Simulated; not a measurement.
# How TiC (Fm-3m) expands on warming, part 2 of 4

Wanted: α(T), C_P(T) and B(T) of TiC in the quasi-harmonic approximation.

Experimental results on record:
- heat capacity C_P per formula unit 33.9 J/mol/K near room temperature (given in “High-Throughput Prediction of Finite-Temperature Properties using the Quasi-Harmonic Approximation”, 2016, arXiv:1603.06924)

DFT PBEsol, scalar-relativistic, plane waves, PAW.

So far. Step 2 (A first coarse run): The start is under -4.5 GPa at this level and looks like a metal on this mesh. Step 4 (Relaxing to small residual forces and stress): The residual pressure is -0.0028 GPa, small enough for phonons.

The database entry behind the starting cell differs from later determinations by our own check (0.1 to 0.3 % short, probably kX units), so it need not match the best structure at ambient conditions.

## (5) The quasi-harmonic study, cutoff 487.2 eV, k-mesh 16×16×16

Thermal expansion follows from how the free energy of the vibrations (and of the electrons in a metal) changes with strain, so the program makes strained cells, their phonons and a fit in one run.

Input file input.yaml:

```yaml
crystal:
  lattice:
    - [0.0, 2.146623836, 2.146623836]
    - [2.146623836, 0.0, 2.146623836]
    - [2.146623836, 2.146623836, 0.0]
  atoms:
    - { symbol: Ti, position: [0.0, 0.0, 0.0] }
    - { symbol: C, position: [0.5, 0.5, 0.5] }
kpoints:
  mp_grid: { grid: [16, 16, 16] }
hamiltonian:
  xc: pbesol
scf:
  occupations: { method: methfessel_paxton, width: 0.2 }
  lower_state_search: "off"
output:
  eigenvalues: true
phonons:
  method: dfpt
  qmesh: [2, 2, 2]
  temperatures: { t_max: 1200.0, t_step: 50 }
  thermal_expansion: {}
```

Started as:

```bash
$ dft run input.yaml --threads 8 --pin off --max-ram 16384MiB --backend cpu --events-out ev --progress --plain --runs-dir out
```

Numbers of over 12 decimals in the logs are rounded to 6 here.

The program printed:

```text
[...]
Crystal: 2 atoms, lattice volume = 19.783 Å³
Basis set: ecut = 487.2 eV, 531 PW (Γ), exchange–correlation on 48×48×48 points (8 copies of the dense FFT grid, shifted against one another)
Bands: 12, of which v1, the nominal top of the filled ones, is band 8 counted from 1 (7 counted from 0)
Symmetry: 48 space group operations
[...]
k-points: 145 of 4096
[...]
SCF iter   1: F=—  HF=-2722.428045 eV  |F-HF|=—  |Δ(HF+E_count)|=         —  Δρ=1.04e-2  dr2=2.40e-2  ethr=1.77e-3  ⟨swp⟩=4.4  Hψ=8607  notcnv=0
[...]
SCF iter   7: F=-2722.422095 eV  HF=-2722.422095 eV  |F-HF|=0.00e0  |Δ(HF+E_count)|=  1.36e-12  S|Δr|=    0.00e0  Δρ=5.06e-8  dr2=1.89e-13  ethr=1.00e-12  ⟨swp⟩=4.9  Hψ=6175  notcnv=0
the search or the solves at the SCF's close seem to have found levels that the self-consistency loop had missed (the run counts 1). By its estimate they hold under 1e-12 electrons; where the run keeps them, the occupations were computed again with them
SCF 1 converged in 7 iterations: F = -2722.422095 eV  dr2 = 1.89e-13
[...]
relax step   1: F+E_penalty+E_count = -2722.42209465 eV  Δ(F+E_penalty+E_count) = +0.000e0 eV  max|allowed force component| = 2.860e-30 eV/Å  Δτ_max = 0.0000 Å  (7 SCF iters, accepted)
SCF converged after 7 iterations
[...]
Free energy (F): -2722.422095 eV
[...]
Internal energy: -2722.421683 eV  (E = F + TS)
E sigma→0 (E₀):  -2722.421992 eV
Entropy (-TS):   -0.000412 eV (-0.206 meV/atom)
Fermi energy:    15.031653 eV
[...]
--- Stress (GPa, compression-positive) ---
       -0.020248      -0.000000       0.000000
        0.000000      -0.020248      -0.000000
        0.000000       0.000000      -0.020248
  P = ⅓ Tr σ = -0.0202 GPa (-0.202 kbar)
--- Band table (eV; the first three rows and the last of 145) ---
  k-point 0: bands = [... 4 lower, 2.5440, 15.7187, 15.7187, 15.7187, 16.7749, 16.7749, 16.7749, 16.8370]
  k-point 1: bands = [... 4 lower, 2.6366, 15.2690, 15.5228, 15.5228, 16.0961, 16.0961, 17.0192, 17.8475]
  k-point 2: bands = [... 4 lower, 2.9083, 14.3763, 14.7468, 14.7468, 16.1657, 16.1657, 17.3614, 18.9486]
  k-point 144: bands = [... 4 lower, 5.5112, 11.8275, 11.8275, 12.2712, 17.9295, 17.9295, 18.7167, 20.4499]
── thermal expansion: 3 new cells, 3 in all ──
thermal expansion: relaxation of cell 2
thermal expansion: relaxation of cell 3
── thermal expansion: 2 new cells, 5 in all ──
thermal expansion: relaxation of cell 4
thermal expansion: electrons of cell 4
thermal expansion: phonons of cell 4
thermal expansion: relaxation of cell 5
thermal expansion: electrons of cell 1
thermal expansion: electrons of cell 2
thermal expansion: electrons of cell 3
thermal expansion: electrons of cell 5
thermal expansion: phonons of cell 5
── thermal expansion: 5 new cells, 10 in all ──
thermal expansion: relaxation of cell 6
thermal expansion: relaxation of cell 7
thermal expansion: relaxation of cell 8
thermal expansion: relaxation of cell 9
thermal expansion: relaxation of cell 10
thermal expansion: electrons of cell 6
thermal expansion: electrons of cell 7
thermal expansion: electrons of cell 8
thermal expansion: electrons of cell 9
thermal expansion: electrons of cell 10
thermal expansion: phonons of cell 6
thermal expansion: phonons of cell 7
--- Relaxed structure (1 steps of the walk, 1 accepted, 0 SCFs on fresh bases) ---
  F+E_penalty+E_count = -2722.42209465 eV   max|allowed force component| = 2.860e-30 eV/Å
  atoms:
    - { symbol: Ti, position: [0.0, 0.0, 0.0] }
    - { symbol: C, position: [0.5, 0.5, 0.5] }
--- Thermal expansion: 10 cells in 3 rounds, 0 GPa ---
  no lower state was looked for at cell 4: scf.lower_state_search: off
  without vibrations: a 3.03570, b 3.03570, c 3.03570 Å, V 19.7816 Å³, B 267.37 GPa
  at 0 K: a 3.04354, b 3.04354, c 3.04354 Å, V 19.9354 Å³, B 261.59 GPa
  zero-point expansion: a +0.258, b +0.258, c +0.258, V +0.777 %
      T/K        a/Å        b/Å        c/Å       V/Å³ | expansion of a, b, c, V (1e-6/K)   | that of V in the mean from 25 °C | C_P, C_V (J/mol K of the cell) | B_T, B_S (GPa)
     0.00    3.04354    3.04354    3.04354    19.9354 |    0.00    0.00    0.00    0.00 |    8.22 |     0.000     0.000 |   261.59   261.59
   150.00    3.04396    3.04396    3.04396    19.9436 |    2.83    2.83    2.83    8.49 |   13.77 |    15.991    15.957 |   260.64   261.19
   298.15    3.04604    3.04604    3.04604    19.9844 |    5.95    5.95    5.95   17.86 |       - |    34.636    34.342 |   257.15   259.35
   400.00    3.04806    3.04806    3.04806    20.0243 |    7.01    7.01    7.01   21.02 |   19.60 |    40.815    40.273 |   254.22   257.64
   550.00    3.05149    3.05149    3.05149    20.0918 |    7.88    7.88    7.88   23.63 |   21.35 |    45.577    44.649 |   249.61   254.79
   700.00    3.05523    3.05523    3.05523    20.1658 |    8.42    8.42    8.42   25.25 |   22.59 |    48.157    46.831 |   244.79   251.72
   850.00    3.05918    3.05918    3.05918    20.2442 |    8.82    8.82    8.82   26.47 |   23.56 |    49.834    48.093 |   239.81   248.49
  1000.00    3.06332    3.06332    3.06332    20.3264 |    9.18    9.18    9.18   27.54 |   24.39 |    51.099    48.920 |   234.69   245.14
  1150.00    3.06762    3.06762    3.06762    20.4121 |    9.52    9.52    9.52   28.55 |   25.13 |    52.168    49.524 |   229.43   241.68
  1200.00    3.06908    3.06908    3.06908    20.4414 |    9.63    9.63    9.63   28.89 |   25.36 |    52.502    49.695 |   227.65   240.51
  the static fit leaves 0.001 meV an atom of the energies and, of the stresses, 0.000 GPa of each cell's largest along a strain (root mean squares over the cells), whose Pulay part it has at -0.036 GPa
  vibrations' free energy: its fit passes through its cells
  the electrons' free energy at temperature is in it; its fit leaves 0.0002 meV an atom at the most
  free energies summed between the sampled wave vectors
  estimated error of the fitted expansion in any direction: up to 0.016e-6/K, at 1200 K, with few degrees of freedom (an estimate, not a bound: it was exceeded on models of known expansion)
  by sums over the sampled wave vectors an expansion of the volume parts by up to 1.01e-6/K
  by a static energy of one degree less an expansion of the volume parts by up to 0.02e-6/K
```

Wall time 2.3 min (8 threads of Arm Neoverse V1, shared host); peak memory 1.2 GiB; 15 min of CPU time.

Numbers from this step:

```yaml
pressure: -0.02025 GPa
volume_expansion_coefficient_at_298_k: 17.86 1e-6/K
c_p_at_298_k: 17.32 J/mol-atom/K
entropy_at_298_k: 12.24 J/mol-atom/K
isothermal_bulk_modulus_at_298_k: 257.1 GPa
grueneisen_parameter_at_298_k: 1.609
volume_at_298_k: 9.992 Å³/atom
principal_linear_expansion_coefficients_at_298_k: 5.952, 5.952, 5.952 1e-6/K
```

Strained cells of the study; zero-point energy where phonons were solved; the pressures are stresses at a fixed cutoff and can carry an offset from the finite basis. Expansion cells, by row:

```
cell  |a| (Å)  |b| (Å)  |c| (Å)  V (Å³/atom)  E - E_lowest (meV/atom)  pressure, compression positive (GPa)  gap (eV)  zero-point energy (meV/atom)
   1    3.036    3.036    3.036        9.892                    0.001                                -0.057         -                             -
   2     3.06     3.06     3.06        10.13                    4.673                                -6.148         -                             -
   3    3.012    3.012    3.012        9.658                    4.763                                 6.644         -                             -
   4    3.036    3.036    3.036        9.893                        0                                -0.088         -                         84.07
   5    3.051    3.051    3.051        10.04                    1.876                                -3.967         -                         82.17
   6    3.066    3.066    3.066        10.19                    6.966                                -7.432         -                         80.38
   7     3.08     3.08     3.08        10.33                    15.45                                -10.79         -                         78.54
   8    3.006    3.006    3.006        9.601                    7.445                                 8.399         -                             -
   9    3.021    3.021    3.021        9.746                     1.82                                 4.031         -                             -
  10    3.103    3.103    3.103        10.56                    34.16                                -15.44         -                             -
```

Quasi-harmonic; a, b, c are the run's own cell vectors. Expansion, by row:

```
T (K)  a (Å)  b (Å)  c (Å)  alpha (deg)  beta (deg)  gamma (deg)  cell volume (Å³/cell)  alpha_a (1e-6/K)  alpha_b (1e-6/K)  alpha_c (1e-6/K)  alpha_V (1e-6/K)  C_P (J/mol-atom/K)  C_V (J/mol-atom/K)  S (J/mol-atom/K)  B_T (GPa)  B_S (GPa)  Grueneisen  extrapolation  fit error (1e-6/K)
    0  3.044  3.044  3.044           60          60           60                  19.94                 0                 0                 0                 0                   0                   0                 0      261.6      261.6           -              0                   0
   50  3.044  3.044  3.044           60          60           60                  19.94              0.14              0.14              0.14              0.43               0.398               0.398             0.111      261.6      261.6       1.685              0                   0
  100  3.044  3.044  3.044           60          60           60                  19.94              1.31              1.31              1.31              3.93               3.609               3.607             1.218      261.3      261.5       1.708              0                   0
  150  3.044  3.044  3.044           60          60           60                  19.94              2.83              2.83              2.83              8.49               7.995               7.978             3.509      260.6      261.2       1.666              0                   0
  200  3.045  3.045  3.045           60          60           60                  19.95              4.16              4.16              4.16             12.49               11.96               11.91              6.37      259.6      260.7       1.636              0                   0
  250  3.045  3.045  3.045           60          60           60                  19.97               5.2               5.2               5.2              15.6               15.07               14.97             9.388      258.4      260.1       1.619              0                   0
298.1  3.046  3.046  3.046           60          60           60                  19.98              5.95              5.95              5.95             17.86               17.32               17.17             12.24      257.1      259.4       1.609              0                   0
  300  3.046  3.046  3.046           60          60           60                  19.98              5.98              5.98              5.98             17.93               17.39               17.24             12.35      257.1      259.3       1.609              0                   0
  350  3.047  3.047  3.047           60          60           60                     20              6.56              6.56              6.56             19.68               19.11               18.91             15.17      255.7      258.5       1.603              0                   0
  400  3.048  3.048  3.048           60          60           60                  20.02              7.01              7.01              7.01             21.02               20.41               20.14             17.81      254.2      257.6         1.6              0                   0
  450  3.049  3.049  3.049           60          60           60                  20.05              7.36              7.36              7.36             22.07                21.4               21.06             20.27      252.7      256.7       1.599              0                0.01
  500   3.05   3.05   3.05           60          60           60                  20.07              7.64              7.64              7.64             22.93               22.17               21.77             22.57      251.2      255.8       1.598              0                0.01
  550  3.051  3.051  3.051           60          60           60                  20.09              7.88              7.88              7.88             23.63               22.79               22.32             24.71      249.6      254.8       1.599              0                0.01
  600  3.053  3.053  3.053           60          60           60                  20.12              8.08              8.08              8.08             24.24                23.3               22.77             26.72        248      253.8         1.6              0                0.01
  650  3.054  3.054  3.054           60          60           60                  20.14              8.26              8.26              8.26             24.77               23.72               23.12              28.6      246.4      252.8       1.601              0                0.01
  700  3.055  3.055  3.055           60          60           60                  20.17              8.42              8.42              8.42             25.25               24.08               23.41             30.37      244.8      251.7       1.603              0                0.01
  750  3.057  3.057  3.057           60          60           60                  20.19              8.56              8.56              8.56             25.69               24.39               23.66             32.04      243.1      250.7       1.605              0                0.01
  800  3.058  3.058  3.058           60          60           60                  20.22               8.7               8.7               8.7             26.09               24.67               23.87             33.62      241.5      249.6       1.607              0                0.01
  850  3.059  3.059  3.059           60          60           60                  20.24              8.82              8.82              8.82             26.47               24.92               24.05             35.13      239.8      248.5       1.609              0                0.01
  900  3.061  3.061  3.061           60          60           60                  20.27              8.95              8.95              8.95             26.84               25.14                24.2             36.56      238.1      247.4       1.612              0                0.01
  950  3.062  3.062  3.062           60          60           60                   20.3              9.06              9.06              9.06             27.19               25.35               24.34             37.92      236.4      246.3       1.614              0                0.01
 1000  3.063  3.063  3.063           60          60           60                  20.33              9.18              9.18              9.18             27.54               25.55               24.46             39.23      234.7      245.1       1.617              0                0.01
 1050  3.065  3.065  3.065           60          60           60                  20.35              9.29              9.29              9.29             27.88               25.73               24.57             40.48      232.9        244        1.62              0                0.01
 1100  3.066  3.066  3.066           60          60           60                  20.38              9.41              9.41              9.41             28.22               25.91               24.67             41.68      231.2      242.8       1.623              0                0.01
 1150  3.068  3.068  3.068           60          60           60                  20.41              9.52              9.52              9.52             28.55               26.08               24.76             42.84      229.4      241.7       1.626              0                0.01
 1200  3.069  3.069  3.069           60          60           60                  20.44              9.63              9.63              9.63             28.89               26.25               24.85             43.95      227.7      240.5       1.629              0                0.02
```

The expansion coefficient by temperature; values in 1e-6/K:

```
temperature (K)  volume  principal 1
              0       0            0
             50    0.43         0.14
            100    3.93         1.31
            150    8.49         2.83
            200    12.5         4.16
            250    15.6          5.2
            298    17.9         5.95
            300    17.9         5.98
            350    19.7         6.56
            400    21.0         7.01
            450    22.1         7.36
            500    22.9         7.64
            550    23.6         7.88
            600    24.2         8.08
            650    24.8         8.26
            700    25.2         8.42
            750    25.7         8.56
            800    26.1          8.7
            850    26.5         8.82
            900    26.8         8.95
            950    27.2         9.06
           1000    27.5         9.18
           1050    27.9         9.29
           1100    28.2         9.41
           1150    28.6         9.52
           1200    28.9         9.63
```

At 298 K the volume expansion is 17.9 × 10⁻⁶/K and B_T is 257 GPa. The q-mesh is coarse, so this is a first estimate. The program raised the cutoff to 487.2 eV by itself: with no cutoff typed, the study takes about 1.16 times the default for its relaxations and scales it with the volume for the phonons.

(Part 2 of 4 ends here.)

[Logs are printed without paths, hosts, clocks, repeated set-up lines and the standing remarks that a program may print on its own settings, such as how far it seeks lower states.]

[Hosts, paths, dates, database ids (printed as entryN), source tags and the programs' standing remarks are cut or masked in the printed files.]

[A step with changed settings may run another functional than the one named; its input shows which.]
